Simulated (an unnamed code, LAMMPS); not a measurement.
# Settings and their price: glassy 75SrO-25TiO2 (mol %) (63 atoms)

Density of this cell: 4.55 g/cm³. The cell holds 63 atoms: 21 Sr, 7 Ti and 35 O. Cell: a = 9.991 Å, b = 9.991 Å, c = 9.991 Å, α = 90.0°, β = 90.0°, γ = 90.0°. 63 atoms (21 Sr, 7 Ti, 35 O) placed at random at 4.92 g/cm³, melted at 4000 K for 10 ps at fixed volume with the Morse and Coulomb pair potential with partial charges (Pedone, Malavasi, Menziani, Cormack and Segre, J. Phys. Chem. B 110, 11780 (2006)). Quenched from 4000 K to 300 K at 25 K/ps and fixed volume, held 10 ps at zero pressure.

Geometry: as in the input.

Reference run: Kohn-Sham DFT, PBE, PAW (set soft_2), plane waves (unnamed code), cutoff 420 eV, Γ point, fixed occupations.

| Quantity | Value |
| --- | --- |
| r.m.s. force component | 0.7609 eV/Å |
| pressure | -0.4519 GPa |
| gap (highest filled to lowest empty level) | 2.803 eV |
| SCF cycles | 11 |
| time | 2 min on 4 threads of Arm Neoverse V2, shared host |

Q: Estimate how much each variant changes the results, and its time and memory.
- functional revPBE
- support functions medium
- k-mesh 2×2×2
- cutoff 200 eV
- scf.convergence.dr2_threshold = 1e-06 and scf.n_extra_bands = 8

Differences are against the plane-wave reference (Kohn-Sham DFT, PBE, PAW (set soft_2), plane waves), whose r.m.s. force component is 0.761 eV/Å. Energies are set beside the reference only for runs with its functional, potentials and electron count. The program adds a Pulay correction for the finite basis to its stress, so pressure follows the cutoff otherwise than in a code without one. Times are for 4 threads of Arm Neoverse V2, shared host. The reference's time includes Bader charges and grids, which some other runs skip.

```
                                                            run  Δ force, r.m.s. (meV/Å)  share of r.m.s. force (%)  Δ energy (meV/atom)  Δ pressure (GPa)  Δ gap (eV)  cycles     time  host memory (GiB)
                                                      reference                        -                          -                    -                 -           -      11    2 min                1.2
                                              functional revPBE                     36.8                       4.84                    -              2.42       0.113      12     26 s                1.2
                                       support functions medium                    0.948                      0.125                -4.08           -0.0109     -3.0e-4      16    5 min                2.9
                                                   k-mesh 2×2×2                     16.6                       2.18                -3.03             0.005     -0.0285      11  2.5 min                6.3
                                                  cutoff 200 eV                      681                       89.5                 4179              3.85      -0.209      12     16 s               0.61
scf.convergence.dr2_threshold = 1e-06 and scf.n_extra_bands = 8                    0.053                      0.007                    0            1.0e-4     -1.0e-4       9     18 s                1.2
```

The change to functional revPBE moves the forces by 37 meV/Å r.m.s. (4.8 %). Among numerical settings the force difference runs from 0.053 meV/Å (scf.convergence.dr2_threshold = 1e-06 and scf.n_extra_bands = 8) to 681 meV/Å (cutoff 200 eV). The tighter setting k-mesh 2×2×2 moves forces by 2.2 %, so the reference isn't converged in that respect. At 63 atoms the run with support functions medium takes roughly 2.5 times the time of plane waves (whose run also made extra analyses, so the like-for-like ratio is larger), in 16 SCF cycles against 11. In energy the support functions at preset levels lie below plane waves at 420 eV. Their grid holds more waves than that cutoff, so part of the difference is likely the reference's own basis error. 

[Logs are printed without paths, hosts, clocks, repeated set-up lines and the standing remarks that a program may print on its own settings, such as how far it seeks lower states.]

[Hosts, paths, dates, database ids (printed as entryN), source tags and the programs' standing remarks are cut or masked in the printed files.]
